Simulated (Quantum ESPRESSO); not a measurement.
# Bilayer T-TiS2: surface electronic structure, part 2 of 9

How far below the vacuum do the levels of bilayer T-TiS2 lie, and where along the normal do they sit?

Quantum ESPRESSO 7.5; DFT, PBE, plane waves, ultrasoft GBRV pseudopotentials, scalar-relativistic.

So far. Step 2 (The crystal that the slab is cut from: self-consistent …): The run ends at a pressure of 0.57 GPa, with forces up to 0.13 eV/Å.

## 3. The crystal that the slab is cut from: levels for the DOS

The levels for the density of states are solved on the fixed potential, without another SCF cycle.

The input, nscf.in:

```
&control
  calculation = 'nscf'
  prefix = 'pes'
  outdir = './tmp'
  pseudo_dir = './pp'
  verbosity = 'high'
/
&system
  ibrav = 0
  nat = 9
  ntyp = 2
  ecutwfc = 40.0
  ecutrho = 200.0
  occupations = 'smearing'
  nbnd = 48
  smearing = 'fd'
  degauss = 0.00367
/
&electrons
  conv_thr = 9e-09
  mixing_beta = 0.5
  electron_maxstep = 120
  diago_full_acc = .true.
/
ATOMIC_SPECIES
Ti 47.8670 ti_pbe_v1.4.uspp.F.UPF
S 32.0600 s_pbe_v1.4.uspp.F.UPF
CELL_PARAMETERS angstrom
 3.425741693 0.000000000 0.000000000
 -1.712870846 2.966779333 0.000000000
 0.000000000 0.000000000 18.051764491
ATOMIC_POSITIONS crystal
Ti 0.333333333 0.666666667 0.163140890
Ti 0.333333333 0.666666667 0.837081630
Ti 0.333333333 0.666666667 0.499787610
S 0.000000000 0.000000000 0.422094390
S 0.000000000 0.000000000 0.085594680
S 0.000000000 0.000000000 0.759283810
S 0.666666667 0.333333333 0.240879460
S 0.666666667 0.333333333 0.914682480
S 0.666666667 0.333333333 0.577455040
K_POINTS automatic
18 18 4 0 0 0
```

On the command line:

```console
$ OMP_NUM_THREADS=1 mpirun -n 8 pw.x -nk 8 -in nscf.in > nscf.out
```

The program printed:

```text
[banner, memory and clock lines left out]
Program PWSCF v.7.5 starts

          URL

     Atomic positions and unit cell read from directory:
     ./tmp/pes.save/

     Message from routine setup:
     using ibrav=0 with symmetry is DISCOURAGED, use correct ibrav instead

     G-vector sticks info

     bravais-lattice index     =            0
     lattice parameter (alat)  =       6.4737  a.u.
     unit-cell volume          =    1238.1011 (a.u.)^3
     number of atoms/cell      =            9
     number of atomic types    =            2
     number of electrons       =        72.00
     number of Kohn-Sham states=           48
     kinetic-energy cutoff     =      40.0000  Ry
     charge density cutoff     =     200.0000  Ry
     Exchange-correlation=  SLA  PW   PBX  PBC
                           (   1   4   3   4   0   0   0)

     celldm(1)=   6.473714  celldm(2)=   0.000000  celldm(3)=   0.000000
     celldm(4)=   0.000000  celldm(5)=   0.000000  celldm(6)=   0.000000

     crystal axes: (cart. coord. in units of alat)
               a(1) = (   1.000000   0.000000   0.000000 )
               a(2) = (  -0.500000   0.866025   0.000000 )
               a(3) = (   0.000000   0.000000   5.269447 )

     reciprocal axes: (cart. coord. in units 2 pi/alat)
               b(1) = (  1.000000  0.577350 -0.000000 )
               b(2) = (  0.000000  1.154701  0.000000 )
               b(3) = (  0.000000 -0.000000  0.189773 )

     PseudoPot. # 1 for Ti read from file:
     ./pp/ti_pbe_v1.4.uspp.F.UPF
     Pseudo is Ultrasoft + core correction, Zval = 12.0
     Generated by new atomic code, or converted to UPF format
     Using radial grid of  851 points,  6 beta functions with:
                l(1) =   0
                l(2) =   0
                l(3) =   1
                l(4) =   1
                l(5) =   2
                l(6) =   2
     Q(r) pseudized with  6 coefficients,  rinner =    1.000   1.000   1.000
                                                       1.000   1.000

     PseudoPot. # 2 for S  read from file:
     ./pp/s_pbe_v1.4.uspp.F.UPF
     Pseudo is Ultrasoft + core correction, Zval =  6.0
     Generated by new atomic code, or converted to UPF format
     Using radial grid of  907 points,  6 beta functions with:
                l(1) =   0
                l(2) =   0
                l(3) =   1
                l(4) =   1
                l(5) =   2
                l(6) =   2
     Q(r) pseudized with  8 coefficients,  rinner =    1.300   1.300   1.300
                                                       1.300   1.300

     atomic species   valence    mass     pseudopotential
     Ti               12.00    47.86700     Ti( 1.00)
     S                 6.00    32.06000     S ( 1.00)

      6 Sym. Ops. (no inversion) found

                                    s                        frac. trans.

      isym =  1     identity

 cryst.   s( 1) = (     1          0          0      )
                  (     0          1          0      )
                  (     0          0          1      )

 cart.    s( 1) = (  1.0000000  0.0000000  0.0000000 )
                  (  0.0000000  1.0000000  0.0000000 )
                  (  0.0000000  0.0000000  1.0000000 )

      isym =  2     120 deg rotation - cryst. axis [0,0,1]

 cryst.   s( 2) = (     0          1          0      )
                  (    -1         -1          0      )
                  (     0          0          1      )

 cart.    s( 2) = ( -0.5000000 -0.8660254  0.0000000 )
                  (  0.8660254 -0.5000000  0.0000000 )
                  (  0.0000000  0.0000000  1.0000000 )

      isym =  3     120 deg rotation - cryst. axis [0,0,-1]

 cryst.   s( 3) = (    -1         -1          0      )
                  (     1          0          0      )
                  (     0          0          1      )

 cart.    s( 3) = ( -0.5000000  0.8660254  0.0000000 )
                  ( -0.8660254 -0.5000000  0.0000000 )
                  (  0.0000000  0.0000000  1.0000000 )

      isym =  4     inv. 180 deg rotation - cart. axis [1,0,0]

 cryst.   s( 4) = (    -1          0          0      )
                  (     1          1          0      )
                  (     0          0          1      )

 cart.    s( 4) = ( -1.0000000  0.0000000  0.0000000 )
                  (  0.0000000  1.0000000  0.0000000 )
                  (  0.0000000  0.0000000  1.0000000 )

      isym =  5     inv. 180 deg rotation - cryst. axis [0,1,0]

 cryst.   s( 5) = (     1          1          0      )
                  (     0         -1          0      )
                  (     0          0          1      )

 cart.    s( 5) = (  0.5000000  0.8660254  0.0000000 )
                  (  0.8660254 -0.5000000  0.0000000 )
                  (  0.0000000  0.0000000  1.0000000 )

      isym =  6     inv. 180 deg rotation - cryst. axis [1,1,0]

 cryst.   s( 6) = (     0         -1          0      )
                  (    -1          0          0      )
                  (     0          0          1      )

 cart.    s( 6) = (  0.5000000 -0.8660254  0.0000000 )
                  ( -0.8660254 -0.5000000  0.0000000 )
                  (  0.0000000  0.0000000  1.0000000 )

   Cartesian axes

     site n.     atom                  positions (alat units)
         1        Ti     tau(   1) = (  -0.0000000   0.5773503   0.8596623  )
         2        Ti     tau(   2) = (  -0.0000000   0.5773503   4.4109573  )
         3        Ti     tau(   3) = (  -0.0000000   0.5773503   2.6336044  )
         4        S      tau(   4) = (   0.0000000   0.0000000   2.2242040  )
         5        S      tau(   5) = (   0.0000000   0.0000000   0.4510366  )
         6        S      tau(   6) = (   0.0000000   0.0000000   4.0010058  )
         7        S      tau(   7) = (   0.5000000   0.2886751   1.2693016  )
         8        S      tau(   8) = (   0.5000000   0.2886751   4.8198709  )
         9        S      tau(   9) = (   0.5000000   0.2886751   3.0428688  )

   Crystallographic axes

     site n.     atom                  positions (cryst. coord.)
         1        Ti     tau(   1) = (  0.3333333  0.6666667  0.1631409  )
         2        Ti     tau(   2) = (  0.3333333  0.6666667  0.8370816  )
         3        Ti     tau(   3) = (  0.3333333  0.6666667  0.4997876  )
         4        S      tau(   4) = (  0.0000000  0.0000000  0.4220944  )
         5        S      tau(   5) = (  0.0000000  0.0000000  0.0855947  )
         6        S      tau(   6) = (  0.0000000  0.0000000  0.7592838  )
         7        S      tau(   7) = (  0.6666667  0.3333333  0.2408795  )
         8        S      tau(   8) = (  0.6666667  0.3333333  0.9146825  )
         9        S      tau(   9) = (  0.6666667  0.3333333  0.5774550  )

[...]
Computing kpt #:     8  of    18 on this pool

     Computing kpt #:     9  of    18 on this pool

     Computing kpt #:    10  of    18 on this pool

     Computing kpt #:    11  of    18 on this pool

     Computing kpt #:    12  of    18 on this pool

     Computing kpt #:    13  of    18 on this pool

     Computing kpt #:    14  of    18 on this pool

     Computing kpt #:    15  of    18 on this pool

     Computing kpt #:    16  of    18 on this pool

     Computing kpt #:    17  of    18 on this pool

     Computing kpt #:    18  of    18 on this pool

     ethr =  1.25E-11,  avg # of iterations = 55.0

     End of band structure calculation

          k = 0.0000 0.0000 0.0000 (  5361 PWs)   bands (ev):

   -50.7203 -50.7186 -50.7173 -26.9508 -26.9493 -26.9476 -26.9011 -26.9011
   -26.9001 -26.9001 -26.8986 -26.8986  -6.6768  -6.5536  -6.5334  -5.4103
    -5.3698  -5.1691   1.9182   2.5401   2.6191   4.1170   4.1170   4.1321
     4.1321   4.1346   4.1346   5.2666   5.3522   6.5753   6.9025   6.9025
     6.9193   6.9193   6.9719   6.9719   7.4044   7.4044   7.4064   7.4064
     7.4120   7.4120   7.9263   8.3205   8.3504  10.5373  10.5373  10.6425

     occupation numbers
     1.0000   1.0000   1.0000   1.0000   1.0000   1.0000   1.0000   1.0000
     1.0000   1.0000   1.0000   1.0000   1.0000   1.0000   1.0000   1.0000
     1.0000   1.0000   1.0000   1.0000   1.0000   1.0000   1.0000   1.0000
     1.0000   1.0000   1.0000   1.0000   1.0000   0.9993   0.6751   0.6751
     0.5971   0.5971   0.3408   0.3408   0.0001   0.0001   0.0001   0.0001
     0.0001   0.0001   0.0000   0.0000   0.0000   0.0000   0.0000   0.0000

          k = 0.0000 0.0000 0.0474 (  5361 PWs)   bands (ev):

   -50.7203 -50.7186 -50.7173 -26.9508 -26.9493 -26.9476 -26.9011 -26.9011
   -26.9001 -26.9001 -26.8986 -26.8986  -6.6678  -6.5901  -6.5046  -5.4521
    -5.3117  -5.1868   1.9649   2.3264   2.8106   4.1179   4.1179   4.1290
     4.1290   4.1369   4.1369   4.9809   5.7168   6.4462   6.8946   6.8946
[...]
occupation numbers
[...]
k = 0.0000 0.0000-0.0949 (  5348 PWs)   bands (ev):

[...]
occupation numbers
[...]
k = 0.0000 0.0642 0.0000 (  5357 PWs)   bands (ev):

[...]
occupation numbers
[...]
k = 0.0000 0.0642 0.0474 (  5350 PWs)   bands (ev):

[...]
occupation numbers
[...]
k = 0.0000 0.0642-0.0949 (  5338 PWs)   bands (ev):

[...]
occupation numbers
[...]
k = 0.0000 0.1283 0.0000 (  5319 PWs)   bands (ev):

[...]
occupation numbers
[...]
k = 0.0000 0.1283 0.0474 (  5329 PWs)   bands (ev):

[...]
occupation numbers
[...]
k = 0.0000 0.1283-0.0949 (  5342 PWs)   bands (ev):

[...]
occupation numbers
[...]
k = 0.0000 0.1925 0.0000 (  5301 PWs)   bands (ev):

[...]
occupation numbers
[...]
k = 0.0000 0.1925 0.0474 (  5327 PWs)   bands (ev):

[...]
occupation numbers
[...]
k = 0.0000 0.1925-0.0949 (  5328 PWs)   bands (ev):

[...]
occupation numbers
[...]
k = 0.0000 0.2566 0.0000 (  5313 PWs)   bands (ev):

[...]
occupation numbers
[...]
k = 0.0000 0.2566 0.0474 (  5310 PWs)   bands (ev):

[...]
occupation numbers
[...]
k = 0.0000 0.2566-0.0949 (  5314 PWs)   bands (ev):

[...]
occupation numbers
[...]
k = 0.0000 0.3208 0.0000 (  5307 PWs)   bands (ev):

[...]
occupation numbers
[...]
k = 0.0000 0.3208 0.0474 (  5303 PWs)   bands (ev):

[...]
k = 0.0000 0.3208-0.0949 (  5296 PWs)   bands (ev):

[...]
k = 0.0000 0.3849 0.0000 (  5287 PWs)   bands (ev):

[...]
k = 0.0000 0.3849 0.0474 (  5292 PWs)   bands (ev):

[...]
k = 0.0000 0.3849-0.0949 (  5294 PWs)   bands (ev):

[...]
k = 0.0000 0.4491 0.0000 (  5270 PWs)   bands (ev):

[...]
k = 0.0000 0.4491 0.0474 (  5281 PWs)   bands (ev):

[...]
k = 0.0000 0.4491-0.0949 (  5268 PWs)   bands (ev):

[...]
k = 0.0000 0.5132-0.0949 (  5256 PWs)   bands (ev):

[...]
k = 0.0000-0.5774 0.0000 (  5238 PWs)   bands (ev):

[...]
k = 0.0000-0.5774 0.0474 (  5262 PWs)   bands (ev):

[...]
k = 0.0000-0.5774-0.0949 (  5256 PWs)   bands (ev):

[...]
k = 0.0556 0.0962-0.0949 (  5326 PWs)   bands (ev):

[...]
k = 0.0556 0.1604-0.0949 (  5332 PWs)   bands (ev):

[...]
k = 0.0556 0.2245-0.0949 (  5320 PWs)   bands (ev):

[...]
k = 0.0556 0.2887-0.0949 (  5314 PWs)   bands (ev):

[...]
k = 0.0556 0.3528-0.0949 (  5298 PWs)   bands (ev):

[...]
k = 0.0556 0.4170-0.0949 (  5280 PWs)   bands (ev):

[...]
k = 0.0556 0.4811-0.0949 (  5260 PWs)   bands (ev):

[...]
k = 0.1111 0.3849-0.0949 (  5290 PWs)   bands (ev):

[...]
k = 0.1111 0.4491-0.0949 (  5262 PWs)   bands (ev):

[...]
k = 0.1111 0.5132-0.0949 (  5250 PWs)   bands (ev):

[...]
k = 0.1111 0.5774-0.0949 (  5266 PWs)   bands (ev):

[...]
k = 0.1667 0.2887-0.0949 (  5308 PWs)   bands (ev):

[...]
k = 0.1667 0.3528 0.0000 (  5292 PWs)   bands (ev):

[...]
k = 0.1667 0.3528 0.0474 (  5294 PWs)   bands (ev):

[...]
k = 0.1667 0.3528-0.0949 (  5288 PWs)   bands (ev):

[...]
occupation numbers
[...]
k = 0.1667 0.4170 0.0000 (  5279 PWs)   bands (ev):

[...]
occupation numbers
[...]
k = 0.1667 0.4170 0.0474 (  5280 PWs)   bands (ev):

[...]
occupation numbers
[...]
k = 0.1667 0.4170-0.0949 (  5276 PWs)   bands (ev):

[...]
occupation numbers
[...]
k = 0.1667 0.4811 0.0000 (  5266 PWs)   bands (ev):

[...]
occupation numbers
[...]
k = 0.1667 0.4811 0.0474 (  5265 PWs)   bands (ev):

[...]
occupation numbers
[...]
k = 0.1667 0.4811-0.0949 (  5262 PWs)   bands (ev):

[...]
occupation numbers
[...]
k = 0.1667 0.5453 0.0000 (  5275 PWs)   bands (ev):

[...]
occupation numbers
     1.0000   1.0000   1.0000   1.0000   1.0000   1.0000   1.0000   1.0000
     1.0000   1.0000   1.0000   1.0000   1.0000   1.0000   1.0000   1.0000
     1.0000   1.0000   1.0000   1.0000   1.0000   1.0000   1.0000   1.0000
     1.0000   1.0000   1.0000   1.0000   1.0000   1.0000   1.0000   1.0000
     1.0000   1.0000   1.0000   1.0000   0.0000   0.0000   0.0000   0.0000
     0.0000   0.0000   0.0000   0.0000   0.0000   0.0000   0.0000   0.0000

          k = 0.1667 0.5453 0.0474 (  5272 PWs)   bands (ev):

   -50.7084 -50.7068 -50.7054 -27.0136 -27.0127 -27.0111 -26.9487 -26.9477
   -26.9462 -26.9250 -26.9234 -26.9218  -5.0700  -5.0390  -5.0185  -4.9360
    -4.9168  -4.
```

The job ended after 1.8 min (8 MPI ranks of Arm Neoverse V2, shared host; 15 min of CPU time).

This step gave:

| Item | Value |
| --- | --- |
| Fermi energy | 6.939 eV |

(Part 2 of 9 ends here.)

[Logs are printed without paths, hosts, clocks, repeated set-up lines and the standing remarks that a program may print on its own settings, such as how far it seeks lower states.]

[Hosts, paths, dates, database ids (printed as entryN), source tags and the programs' standing remarks are cut or masked in the printed files.]

[Maps of the electrostatic potential energy from the unnamed code leave out the sawtooth potential of an applied field or a dipole correction, so their vacuum need not be flat; work functions include it.]
